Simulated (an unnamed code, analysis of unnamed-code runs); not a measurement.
## AlN (P6_3mc): B_Al, q = +1

Wanted: the geometry of B_Al at charge +1 in AlN (P6_3mc), and the states that it brings. We take a cell of 72 host atoms with 1 Al taken out and 1 B put in.

Calculated with the unnamed code; plane-wave PAW DFT, PBE; relaxation and single points of a defect supercell at fixed charge in a uniform background.

Most raw output is cut from this account.

## Step 1: The starting structure

The cell holds 72 atoms: 35 Al, 36 N and 1 B. Cell: a = 9.389 Å, b = 9.389 Å, c = 10.035 Å, α = 90.0°, β = 90.0°, γ = 120.0°. It derives from AlN (space group P6_3mc). Nearest the centre at fractional (0.444, 0.556, 0.500): B34 at 0.00 Å, N11 at 1.90 Å, N43 at 1.90 Å, N35 at 1.90 Å, N40 at 1.91 Å, Al9 at 3.09 Å, Al13 at 3.09 Å, Al41 at 3.09 Å. The cell carries charge +1.

As a file:

Known beforehand: the electronic dielectric constant, (4.49, 4.49, 4.72), and the static one, (8.15, 8.15, 9.65), computed on the host (DFPT, PBEsol, on the r2SCAN cell), and a cell off the functional's own equilibrium shifts the ionic part.

The cell's shortest repeat is 9.4 Å.

The run is spin-polarised, with the moment locked to 1 μB.

## Step 2: Relaxation, PBE

Each atom starts 0.05 Å or so off its site in a random direction: a symmetric start keeps its symmetry, and would miss off-centre moves and Jahn–Teller distortions. Forces are taken at the zone centre alone. The cell holds 1 electron fewer than the neutral one, with a uniform background that keeps it neutral on the whole. The electron count is odd, so at least one spin is unpaired; this run locks the moment at 1 μB.

Contents of qp1_M1.relax_smeared/input.yaml:

```yaml
crystal:
  lattice:
    - [9.38927087, 9.0e-08, 0.0]
    - [-4.69463551, 8.13134706, 0.0]
    - [0.0, 0.0, 10.03480661]
  atoms:
    - { symbol: Al, position: [0.22222222, 0.11111111, 0.24961769] }
    - { symbol: Al, position: [0.11111111, 0.22222222, 0.49961769] }
    - { symbol: "N", position: [0.22222222, 0.11111111, 0.44038231] }
    - { symbol: "N", position: [0.11111111, 0.22222222, 0.19038231] }
    - { symbol: Al, position: [0.22222222, 0.11111111, 0.74961769] }
    - { symbol: Al, position: [0.11111111, 0.22222222, 0.99961769] }
    - { symbol: "N", position: [0.22222222, 0.11111111, 0.94038231] }
    - { symbol: "N", position: [0.11111111, 0.22222222, 0.69038231] }
    - { symbol: Al, position: [0.22222222, 0.44444444, 0.24961769] }
    - { symbol: Al, position: [0.11111111, 0.55555556, 0.49961769] }
    - { symbol: "N", position: [0.22222222, 0.44444444, 0.44038231] }
    - { symbol: "N", position: [0.11111111, 0.55555556, 0.19038231] }
    - { symbol: Al, position: [0.22222222, 0.44444444, 0.74961769] }
    - { symbol: Al, position: [0.11111111, 0.55555556, 0.99961769] }
    - { symbol: "N", position: [0.22222222, 0.44444444, 0.94038231] }
    - { symbol: "N", position: [0.11111111, 0.55555556, 0.69038231] }
    - { symbol: Al, position: [0.22222222, 0.77777778, 0.24961769] }
    - { symbol: Al, position: [0.11111111, 0.88888889, 0.49961769] }
    - { symbol: "N", position: [0.22222222, 0.77777778, 0.44038231] }
    - { symbol: "N", position: [0.11111111, 0.88888889, 0.19038231] }
    - { symbol: Al, position: [0.22222222, 0.77777778, 0.74961769] }
    - { symbol: Al, position: [0.11111111, 0.88888889, 0.99961769] }
    - { symbol: "N", position: [0.22222222, 0.77777778, 0.94038231] }
    - { symbol: "N", position: [0.11111111, 0.88888889, 0.69038231] }
    - { symbol: Al, position: [0.55555556, 0.11111111, 0.24961769] }
    - { symbol: Al, position: [0.44444444, 0.22222222, 0.49961769] }
    - { symbol: "N", position: [0.55555556, 0.11111111, 0.44038231] }
    - { symbol: "N", position: [0.44444444, 0.22222222, 0.19038231] }
    - { symbol: Al, position: [0.55555556, 0.11111111, 0.74961769] }
    - { symbol: Al, position: [0.44444444, 0.22222222, 0.99961769] }
    - { symbol: "N", position: [0.55555556, 0.11111111, 0.94038231] }
    - { symbol: "N", position: [0.44444444, 0.22222222, 0.69038231] }
    - { symbol: Al, position: [0.55555556, 0.44444444, 0.24961769] }
    - { symbol: B, position: [0.44444444, 0.55555556, 0.49961769] }
    - { symbol: "N", position: [0.55555556, 0.44444444, 0.44038231] }
    - { symbol: "N", position: [0.44444444, 0.55555556, 0.19038231] }
    - { symbol: Al, position: [0.55555556, 0.44444444, 0.74961769] }
    - { symbol: Al, position: [0.44444444, 0.55555556, 0.99961769] }
    - { symbol: "N", position: [0.55555556, 0.44444444, 0.94038231] }
    - { symbol: "N", position: [0.44444444, 0.55555556, 0.69038231] }
    - { symbol: Al, position: [0.55555556, 0.77777778, 0.24961769] }
    - { symbol: Al, position: [0.44444444, 0.88888889, 0.49961769] }
    - { symbol: "N", position: [0.55555556, 0.77777778, 0.44038231] }
    - { symbol: "N", position: [0.44444444, 0.88888889, 0.19038231] }
    - { symbol: Al, position: [0.55555556, 0.77777778, 0.74961769] }
    - { symbol: Al, position: [0.44444444, 0.88888889, 0.99961769] }
    - { symbol: "N", position: [0.55555556, 0.77777778, 0.94038231] }
    - { symbol: "N", position: [0.44444444, 0.88888889, 0.69038231] }
    - { symbol: Al, position: [0.88888889, 0.11111111, 0.24961769] }
    - { symbol: Al, position: [0.77777778, 0.22222222, 0.49961769] }
    - { symbol: "N", position: [0.88888889, 0.11111111, 0.44038231] }
    - { symbol: "N", position: [0.77777778, 0.22222222, 0.19038231] }
    - { symbol: Al, position: [0.88888889, 0.11111111, 0.74961769] }
    - { symbol: Al, position: [0.77777778, 0.22222222, 0.99961769] }
    - { symbol: "N", position: [0.88888889, 0.11111111, 0.94038231] }
    - { symbol: "N", position: [0.77777778, 0.22222222, 0.69038231] }
    - { symbol: Al, position: [0.88888889, 0.44444444, 0.24961769] }
    - { symbol: Al, position: [0.77777778, 0.55555556, 0.49961769] }
    - { symbol: "N", position: [0.88888889, 0.44444444, 0.44038231] }
    - { symbol: "N", position: [0.77777778, 0.55555556, 0.19038231] }
    - { symbol: Al, position: [0.88888889, 0.44444444, 0.74961769] }
    - { symbol: Al, position: [0.77777778, 0.55555556, 0.99961769] }
    - { symbol: "N", position: [0.88888889, 0.44444444, 0.94038231] }
    - { symbol: "N", position: [0.77777778, 0.55555556, 0.69038231] }
    - { symbol: Al, position: [0.88888889, 0.77777778, 0.24961769] }
    - { symbol: Al, position: [0.77777778, 0.88888889, 0.49961769] }
    - { symbol: "N", position: [0.88888889, 0.77777778, 0.44038231] }
    - { symbol: "N", position: [0.77777778, 0.88888889, 0.19038231] }
    - { symbol: Al, position: [0.88888889, 0.77777778, 0.74961769] }
    - { symbol: Al, position: [0.77777778, 0.88888889, 0.99961769] }
    - { symbol: "N", position: [0.88888889, 0.77777778, 0.94038231] }
    - { symbol: "N", position: [0.77777778, 0.88888889, 0.69038231] }
  host:
    repeats: [3, 3, 2]
    atoms:
      - { symbol: Al, position: [0.66666667, 0.33333333, 0.49923537] }
      - { symbol: Al, position: [0.33333333, 0.66666667, 0.99923537] }
      - { symbol: "N", position: [0.66666667, 0.33333333, 0.88076463] }
      - { symbol: "N", position: [0.33333333, 0.66666667, 0.38076463] }
total_charge: 1
basis:
  ecutwfc: 420
  xc_grid: 2
hamiltonian:
  xc: pbe
  pseudopotentials: { kind: paw, paw: { folder: soft_1 } }
kpoints:
  mp_grid: { grid: [1, 1, 1] }
magnetization:
  spin_polarized: true
  initial_magnetization: 1
  spin_locking: { lock_magnetization: hard }
scf:
  occupations: { method: fermi_dirac, width: 0.01 }
  max_iter: 80
output:
  forces: true
  charged_corrections:
    epsilon: [4.49, 4.49, 4.72]
    static_epsilon: [8.15, 8.15, 9.65]
    defect_position: [0.444444, 0.555556, 0.499618]
relax:
  f_tol: 0.01
  max_steps: 80
  random_displacement: { amplitude: 0.05, seed: 2511 }
checkpoint:
  write: "../qp1_M1.relax_smeared.run"
  compress: false
  write_wavefunctions: true
  write_every: 100000
```

Launch:

```bash
> dft run input.yaml --threads 4 --pin off --max-ram 7536MiB --backend cpu --events-out ev --progress --plain --runs-dir out
```

Elapsed: 37 s, on 4 threads of Arm Neoverse V2, shared host; peak memory 1.2 GiB; 2.4 min of CPU time.

The steps of the relaxation:

```csv
step,energy less that of the first step (eV),largest force component (eV/Å)
1,0.0000,3.2927
2,-2.3136,1.6890
3,-3.1303,1.0705
4,-3.1776,0.1639
5,-3.1799,0.0326
6,-3.1803,0.0028
```

The atoms that moved most (Å, from the sites as typed, ahead of the random displacement, the mean shift of all atoms taken out):

```
atom      dx      dy      dz  length
 N35  -0.180   0.104   0.085   0.225
 N11   0.180   0.104   0.085   0.225
 N43   0.000  -0.208   0.085   0.225
 N40   0.000   0.000  -0.213   0.213
Al37  -0.018   0.010  -0.073   0.076
Al13   0.018   0.010  -0.073   0.076
Al45   0.000  -0.021  -0.073   0.076
Al41   0.000  -0.043   0.032   0.054
```

The largest force component ends at 0.0028 eV/Å, within the tolerance of 0.01 eV/Å. The energy fell by 3.18 eV, counted from the randomly displaced start.

Neighbours of B34 at the end:

| atom | distance (Å) |
| --- | --- |
| N40 | 1.681 |
| N11 | 1.684 |
| N43 | 1.684 |
| N35 | 1.684 |
| Al13 | 3.004 |
| Al45 | 3.004 |
| Al37 | 3.004 |
| Al41 | 3.057 |
| Al9 | 3.057 |
| Al33 | 3.057 |
| Al10 | 3.090 |
| Al42 | 3.090 |
| Al66 | 3.090 |
| Al2 | 3.090 |
| Al58 | 3.090 |
| Al26 | 3.090 |

## Step 3: Levels and charges at this geometry

The relaxed structure is kept and the sampling changed to a 2×2×2 shifted mesh. This run also reports how far each state near the gap is spread, and the spin density at the nuclei.

The sampling is now a 2×2×2 shifted mesh.

Contents of qp1_M1.point/input.yaml:

```yaml
crystal:
  checkpoint: "../qp1_M1.relax_smeared.run"
  host: checkpoint
total_charge: 1
basis:
  ecutwfc: 420
  xc_grid: 2
hamiltonian:
  xc: pbe
  pseudopotentials: { kind: paw, paw: { folder: soft_1 } }
kpoints:
  mp_grid: { grid: [2, 2, 2], shift: [0.5, 0.5, 0.5] }
magnetization:
  spin_polarized: true
  initial_magnetization: 1
  spin_locking: { lock_magnetization: hard }
scf:
  occupations: { method: fermi_dirac, width: 0.01 }
  max_iter: 80
output:
  forces: true
  eigenvalues: true
  charged_corrections:
    epsilon: [4.49, 4.49, 4.72]
    static_epsilon: [8.15, 8.15, 9.65]
    defect_position: [0.444444, 0.555556, 0.499618]
  eigenstates: { localisation: true }
  populations: true
  efg: {}
  band_densities: [{ bands: [v1, v1] }, { bands: [c1, c1] }]
  write_density: true
  write_potential: true
  volumetric_format: npy
  elf: true
checkpoint:
  read: "../qp1_M1.relax_smeared.run"
  write: "../qp1_M1.point.run"
  compress: false
  write_wavefunctions: false
  write_every: 100000
```

Run time: 80 s. Hardware: 4 threads; peak memory 3.4 GiB; 5.2 min of CPU time.

Under PBE at a 2×2×2 shifted mesh the largest force component on this structure is 0.16 eV/Å, so it isn't at rest in these settings.

From eigenstates.tsv, first k-point; energies on the run's zero. The participation number counts the atoms that a state is spread over, of 72; bands count from 0.

```csv
spin,band,energy (eV),occupation,participation,largest share on,share
down,137,6.271,1.00,39.0,N43,0.06
down,138,6.319,1.00,39.5,N40,0.07
down,139,6.353,1.00,38.7,N35,0.07
down,140,6.515,1.00,43.8,N43,0.04
down,141,6.575,1.00,37.4,N35,0.05
down,142,6.592,1.00,32.7,N43,0.07
down,143,6.709,0.02,43.9,N35,0.04
down,144,11.881,0.00,48.3,N35,0.04
down,145,12.019,0.00,64.0,Al41,0.03
down,146,12.091,0.00,65.6,Al30,0.02
down,147,12.366,0.00,64.0,Al41,0.03
up,138,6.294,1.00,40.2,N40,0.07
up,139,6.328,1.00,39.3,N35,0.06
up,140,6.489,1.00,43.9,N19,0.04
up,141,6.521,1.00,39.1,N35,0.05
up,142,6.529,1.00,34.8,N43,0.06
up,143,6.649,1.00,45.4,N11,0.04
up,144,11.872,0.00,48.0,N35,0.04
up,145,12.013,0.00,64.0,Al41,0.03
up,146,12.086,0.00,66.0,Al30,0.02
up,147,12.357,0.00,63.3,Al41,0.03
up,148,12.369,0.00,62.6,Al50,0.03
```

Under PBE at the first k-point of a 2×2×2 shifted mesh, the highest filled state is spin up, spread over 45 of 72 atoms, and the lowest empty one, 0.06 eV above it, is spin down, spread over 44 of 72 atoms.

Valence electrons by atom (Löwdin), nearest atoms first, with the excess over far atoms of the same element, which can also hold differences between inequivalent host sites (the log counts sites from 0):

```csv
atom,distance from the centre (Å),electrons,excess
B34,0.02,2.668,-
N43,1.68,5.787,-0.206
N11,1.68,5.787,-0.206
N35,1.68,5.786,-0.206
N40,1.70,5.808,-0.185
Al45,3.01,1.919,-0.001
Al13,3.02,1.919,-0.001
Al37,3.02,1.919,-0.001
```

The atoms' spheres hold 0.77 of the 1 μB, none over 0.04 μB.

Contact couplings A = (2/3) μ0 ge μB gN μN ρs / (2S h), for each element's most abundant magnetic isotope:

```csv
atom,isotope,distance from the centre (Å),contact spin density (e/Å³),A (MHz)
Al33,27Al,3.05,-0.0400,-6.9
Al9,27Al,3.04,-0.0385,-6.6
Al41,27Al,3.04,-0.0385,-6.6
Al58,27Al,3.09,-0.0342,-5.9
Al26,27Al,3.09,-0.0342,-5.9
Al10,27Al,3.09,-0.0336,-5.8
Al42,27Al,3.09,-0.0336,-5.8
Al38,27Al,4.99,-0.0334,-5.8
Al37,27Al,3.02,-0.0330,-5.7
Al2,27Al,3.09,-0.0328,-5.7
```

Spin density in the ac plane at fractional y = 0.556, through the centre, with atoms of Al and N and B within 0.45 Å of it.

Values in units of 1e-2 e/Å³, 13 rows by 16 columns, each cell a mean:
```
 0.0  0.0  0.0  0.0  0.1  0.0  0.0  0.0  0.0  0.1  0.0  0.0  0.0  0.0  0.1  0.1
 0.0  0.0  0.0  0.0  0.1  0.0  0.0  0.0  0.0  0.0  0.0  0.0  0.0  0.0  0.0  0.1
 0.0  0.3  0.2  0.0  0.0  0.0  0.1  0.2  0.0  0.0  0.0  0.1  0.3  0.2  0.0  0.0
 0.3  1.9  1.5  0.2  0.0  0.1  1.1  2.0  0.4  0.0  0.0  0.5  2.3  0.9  0.1  0.0
 0.2  1.8  1.6  0.1  0.0  0.1  1.6  3.4  0.6  0.0  0.0  0.5  2.4  0.8  0.0  0.0
 0.0  0.2  0.2  0.0  0.0  0.0  0.4  0.8  0.1  0.0  0.0  0.1  0.3  0.1  0.0  0.0
 0.0  0.0  0.0  0.1  0.2  0.1 -0.1 -0.1  0.0  0.2  0.1  0.0  0.0  0.0  0.1  0.1
 0.0  0.0  0.0  0.0  0.1  0.1  0.0 -0.1  0.0  0.2  0.1  0.0  0.0  0.0  0.0  0.0
 0.0  0.0  0.0  0.0  0.1  0.0  0.0  0.0  0.0  0.1  0.0  0.0  0.0  0.0  0.0  0.0
 0.1  0.9  0.9  0.1  0.0  0.0  0.9  1.8  0.3  0.0  0.0  0.3  1.3  0.4  0.0  0.0
 0.1  1.6  1.4  0.1  0.0  0.1  1.4  3.4  0.4  0.0  0.0  0.4  2.3  0.7  0.0  0.0
 0.1  0.7  0.6  0.1  0.0  0.1  0.9  1.6  0.3  0.0  0.0  0.2  0.9  0.3  0.0  0.0
 0.0  0.0  0.0  0.0  0.0  0.0  0.0  0.1  0.0  0.0  0.0  0.0  0.0  0.0  0.0  0.0
```
Columns run along a (9.4 Å), rows up along c (10.0 Å). Atoms in or near the plane, at fractional coordinates: Al at (0.12, 0.50), N at (0.11, 0.19), Al at (0.11, 0.00), N at (0.11, 0.69), B at (0.44, 0.50), N at (0.44, 0.19), Al at (0.44, 0.00), N at (0.44, 0.67), Al at (0.77, 0.50), N at (0.78, 0.19), Al at (0.78, 0.00), N at (0.78, 0.69).

Electrostatic potential energy in the ac plane at fractional y = 0.556, through the centre, with atoms of Al and N and B within 0.45 Å of it. With pseudopotentials it is smooth inside the atoms' cores, unlike the true potential.

Values in eV, 13 rows by 16 columns, each cell a mean:
```
  1  -1  -2   2   9   4  -3   1  -2   8   7  -2   1  -3   6   9
  9   6   6   9  10   9   7   5   8  10  10   8   5   7  10  10
  7   9   9   7   3   5   9  10   8   3   4   9   9   9   5   2
  3 -24 -21   3  -1   3  -6 -16   2   0   1  -4 -28 -11   3   0
  7 -16 -14   7   8   8 -16 -29  -1   9   9   0 -20  -5   9   9
  4  -2  -2   4  10  10  -3 -12   5  11   8  -1  -2  -1   8  10
 -2   4   5  -2   8   6 -20 -32  -5   8   6  -3   9  -2   5   9
  6  -1  -2   6   9   9   5   1   8   9   9   2  -2   1   9  10
  9  10   9   8   7   8  10  11  10   7   7   9   9  10   8   7
  5  -4  -3   4  -2   2   2  -4   5  -1   0   4  -7   2   3  -1
  4 -30 -28   4   5   6 -20 -34  -4   6   6  -8 -34 -15   7   5
  8  -2  -1   8  10   9   1  -6   6  10  10   5  -5   3   9  10
 -1   2   1   0   9   3  -2   4  -3   8   7  -4   5  -3   5   9
```
Columns run along a (9.4 Å; values clipped at the 3rd and 97th percentile), rows up along c (10.0 Å). Atoms in or near the plane, at fractional coordinates: Al at (0.12, 0.50), N at (0.11, 0.19), Al at (0.11, 0.00), N at (0.11, 0.69), B at (0.44, 0.50), N at (0.44, 0.19), Al at (0.44, 0.00), N at (0.44, 0.67), Al at (0.77, 0.50), N at (0.78, 0.19), Al at (0.78, 0.00), N at (0.78, 0.69).

Valence density in the ac plane at fractional y = 0.556, through the centre, with atoms of Al and N and B within 0.45 Å of it. It is the smooth field of the valence electrons, not physical close to the nuclei.

Ten even steps from '_' (0.1 e/Å³) to '@' (3.4 e/Å³), each cell a mean:
```
____________......____________....____________......
____________......____________....______________....
____________________________________________________
____________________________________________________
____________________________________________________
__..::--..____________....__________..::--::..______
..==%%%%++..______..--++++::..______::**%%**::______
..==@@@@**..______::**@@@@==..______--%%@@%%--______
__::==++--..______..==%%##--________..==++==..______
____......__________..----..__________......________
____________________........________________________
__________________............______________________
____________........................____________....
____________........______........______________....
____________________________________________________
____________________________________________________
____________________________________________________
__..::--::..________..::::..________..::--::..______
..--%%%%++..______..++%%##--..____..--##@@**::______
..==%%@@**..______..**@@@@==..______--%%@@##::______
__::==++--..______..--**++::________..==++--..______
____......__________......____________......________
____________________________________________________
____________________________________________________
```
Columns run along a (9.4 Å), rows up along c (10.0 Å). Atoms in or near the plane, at fractional coordinates: Al at (0.12, 0.50), N at (0.11, 0.19), Al at (0.11, 0.00), N at (0.11, 0.69), B at (0.44, 0.50), N at (0.44, 0.19), Al at (0.44, 0.00), N at (0.44, 0.67), Al at (0.77, 0.50), N at (0.78, 0.19), Al at (0.78, 0.00), N at (0.78, 0.69).

[end of part 1 of 2]

[Logs are printed without paths, hosts, clocks, repeated set-up lines and the standing remarks that a program may print on its own settings, such as how far it seeks lower states.]

[Hosts, paths, dates, database ids (printed as entryN), source tags and the programs' standing remarks are cut or masked in the printed files.]

[A defect's name tells the site on which it was built; relaxed atoms can leave that site.]

[For some hosts the program warned that the k-mesh of the response run may be too coarse for force constants and the static dielectric constant; such warnings are not shown here.]
